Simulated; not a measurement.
## CsGeCl3 (R3m): converging the G0W0 gap

How do accuracy and time trade against each other in G0W0 on CsGeCl3 (R3m)?

Main program and level: unnamed code; G0W0 on PBE, plane waves, PAW.

Most raw output is cut from this account.

## Step 1: The structure

Symmetry: R3m, No. 160, trigonal system. The conventional cell has a = 7.694 Å, b = 7.694 Å, c = 9.535 Å, α = 90.00°, β = 90.00°, γ = 120.00°. Nearest to Cs lie 12 Cl at 3.86 to 3.90 Å. Nearest to Ge lie 3 Cl at 2.37 Å. Nearest to Cl lie 2 Ge at 2.37 to 3.10 Å and 4 Cs at 3.86 to 3.90 Å. Farther neighbours and most contacts between anions are not listed.

The cell and positions are those that the Materials Project relaxed with its own functionals (PBE, PBE+U or r2SCAN), kept fixed. Spin-orbit coupling is left out unless a step names it. The default PAW set here is soft_2. Its files were made with PBE.

## Step 2: 342 empty bands, screening to 95 eV

G0W0 replaces the xc potential by the self-energy, built once from these orbitals. Only a window of levels is corrected, while the sums run over the empty bands that the input names.

Input file input.yaml:

```yaml
crystal:
  lattice:
    - [3.8468163907, 2.2209604787, 3.1783005336]
    - [-3.8468163907, 2.2209604787, 3.1783005336]
    - [0.0, -4.4419209574, 3.1783005336]
  atoms:
    - { symbol: Cs, position: [0.99840335, 0.99840335, 0.99840335] }
    - { symbol: Ge, position: [0.51553315, 0.51553315, 0.51553315] }
    - { symbol: Cl, position: [0.49671267, 0.49671267, 0.94863817] }
    - { symbol: Cl, position: [0.49671267, 0.94863817, 0.49671267] }
    - { symbol: Cl, position: [0.94863817, 0.49671267, 0.49671267] }
kpoints:
  mp_grid: { grid: [4, 4, 4] }
hamiltonian:
  xc: pbe
scf:
  occupations: { method: fixed }
gw:
  n_empty_bands: 342
  ecut_chi: 95.0
  qp_bands: [v2, c2]
  qp_kpoints: band_edges
  screening: { model: contour_deformation }
```

The run is started by

```
> dft run input.yaml --threads 3 --pin off --max-ram 64512MiB --backend cuda --events-out ev --progress --plain --runs-dir out --devices 1 --max-vram 24GiB  # rebuilt from the run's record
```

It took 12 s on 1 × NVIDIA H100 80GB HBM3 (shared by 3 runs) with 3 threads of AMD EPYC 7R13 (Zen 3), shared host; peak memory 1.7 GiB; 18 s of CPU time.

Numbers from this step:

```yaml
bands_summed: 364
rpa_eps_infinity_on_this_mesh_eigenvalues: 3.701, 3.823, 3.823
plane_waves_in_the_screening_matrix: 347
q_points_in_the_mesh: 64
g0w0_gap_on_the_mesh: 3.438 eV
k_of_the_valence_top: -0.5, -0.5, -0.5
k_of_the_conduction_bottom: -0.5, -0.5, -0.5
starting_gap_on_the_mesh: 2.105 eV
z_at_the_valence_top: 0.7723
z_at_the_conduction_bottom: 0.7925
least_direct_g0w0_gap_on_the_computed_points: 3.438 eV
```

The gap on the mesh goes from 2.10 eV to 3.44 eV, a correction of +1.33 eV. Between the two edge states, bare exchange in place of the xc potential would open the gap by 5.78 eV, and correlation takes back 4.45 eV.

## Step 3: 968 empty bands, screening to 190 eV

Another rung: the empty bands reach about as high as the screening cutoff, so the two stay in balance.

Edit input.yaml of step 2 so:

```diff
@@ -18,4 +18,4 @@
 gw:
-  n_empty_bands: 342
-  ecut_chi: 95.0
+  n_empty_bands: 968
+  ecut_chi: 190.0
   qp_bands: [v2, c2]
```

Elapsed: 45 s, on 1 × NVIDIA H100 80GB HBM3 (shared by 3 runs) with 3 threads; peak memory 4 GiB; 83 s of CPU time.

This step gave:

* bands summed: 990
* RPA ε∞ on this mesh (eigenvalues): 3.696, 3.818, 3.818
* plane waves in the screening matrix: 961
* q-points in the mesh: 64
* G0W0 gap on the mesh: 3.587 eV
* k of the valence top: -0.5, -0.5, -0.5
* k of the conduction bottom: -0.5, -0.5, -0.5
* starting gap on the mesh: 2.105 eV
* Z at the valence top: 0.7703
* Z at the conduction bottom: 0.7918
* least direct G0W0 gap on the computed points: 3.587 eV

Against the run with 4×4×4 mesh, 342 empty bands, screening to 95 eV, the gap moves by +0.15 eV.

## Step 4: Changing the frequency model: 4×4×4 mesh, 968 empty bands, screening to 190 eV, plasmon pole

A plasmon pole stands in for the full frequency dependence of the screening; this run shows what that costs in accuracy.

Edit input.yaml of step 3 so:

```diff
@@ -22,2 +22,2 @@
   qp_kpoints: band_edges
-  screening: { model: contour_deformation }
+  screening: { model: godby_needs }
```

Elapsed: 63 s, on 1 × NVIDIA H100 80GB HBM3 (shared by 3 runs) with 3 threads; peak memory 7.5 GiB; 2.2 min of CPU time.

Numbers from this step:

```
bands summed                                 : 990
plasmon-pole fit frequency                   : 19.30 eV
RPA ε∞ on this mesh (eigenvalues)            : 3.696, 3.818, 3.818
plane waves in the screening matrix          : 961
G0W0 gap on the mesh                         : 3.580 eV
k of the valence top                         : -0.5, -0.5, -0.5
k of the conduction bottom                   : -0.5, -0.5, -0.5
starting gap on the mesh                     : 2.105 eV
least direct G0W0 gap on the computed points : 3.580 eV
```

Against the run with 4×4×4 mesh, 968 empty bands, screening to 190 eV, the gap moves by −0.007 eV.

## Step 5: Convergence and cost

Times are wall times on 1 × NVIDIA H100 80GB HBM3 (shared by 3 runs) with 3 threads of AMD EPYC 7R13 (Zen 3), shared host, good to a factor of about two.

```csv
mesh,files,frequency,bands summed,cutoff (eV),start (eV),G0W0 (eV),time,host memory (GiB)
4×4×4,default PAW,contour deformation,364,95,2.105,3.438,12 s,1.7
4×4×4,default PAW,contour deformation,990,190,2.105,3.587,45 s,4
4×4×4,default PAW,plasmon pole,990,190,2.105,3.580,63 s,7.5
```

The parts of the quasiparticle energy at the two band edges (eV; QP = start + Σx + Σc − Vxc):

```csv
run,edge,start,Σx,Σc,Vxc,Z,QP
364 bands,valence top,3.79,-18.33,1.05,-16.59,0.77,3.10
364 bands,conduction bottom,5.90,-7.84,-3.40,-11.88,0.79,6.54
990 bands,valence top,3.79,-18.33,0.72,-16.59,0.77,2.77
990 bands,conduction bottom,5.90,-7.84,-3.57,-11.88,0.79,6.36
```

## Step 6: What came out

| Property | Result |
| --- | --- |
| 364 bands, 95 eV | 3.438 eV |
| 990 bands, 190 eV | 3.587 eV |
| estimated limit in bands and cutoff | 3.67 eV |
| mesh and start | 4×4×4, PBE |

What this shows: A line in one over the bands through the two rungs gives 3.67 eV, +0.09 eV from the top rung; with two points alone it is an unchecked estimate. The rungs stand 0.24 eV (364 bands) and 0.09 eV (990 bands) from it. From 364 to 990 bands the gap moves by +0.15 eV while the time grows 3.8-fold. Σc changes by −0.32 eV at the valence top and −0.17 eV at the conduction bottom, so both edges matter. The plasmon-pole model gives −0.01 eV against contour deformation, 0 % of the correction, and saved no time in this program. The many-body steps are scalar-relativistic: spin-orbit coupling is not in them.

[Paths, hosts, dates, memory and timing lines, banners, echoed tables and standing remarks are left out of the program output.]

[Logs are printed without paths, hosts, clocks, repeated set-up lines and the standing remarks that a program may print on its own settings, such as how far it seeks lower states.]

[Runs of the session that timed out or met a known fault of the program may be left out.]

[Cells called generated may have been cut or substituted from an entry of the Crystallography Open Database or the Materials Project.]

[Hosts, paths, dates, database ids (printed as entryN), source tags and the programs' standing remarks are cut or masked in the printed files.]
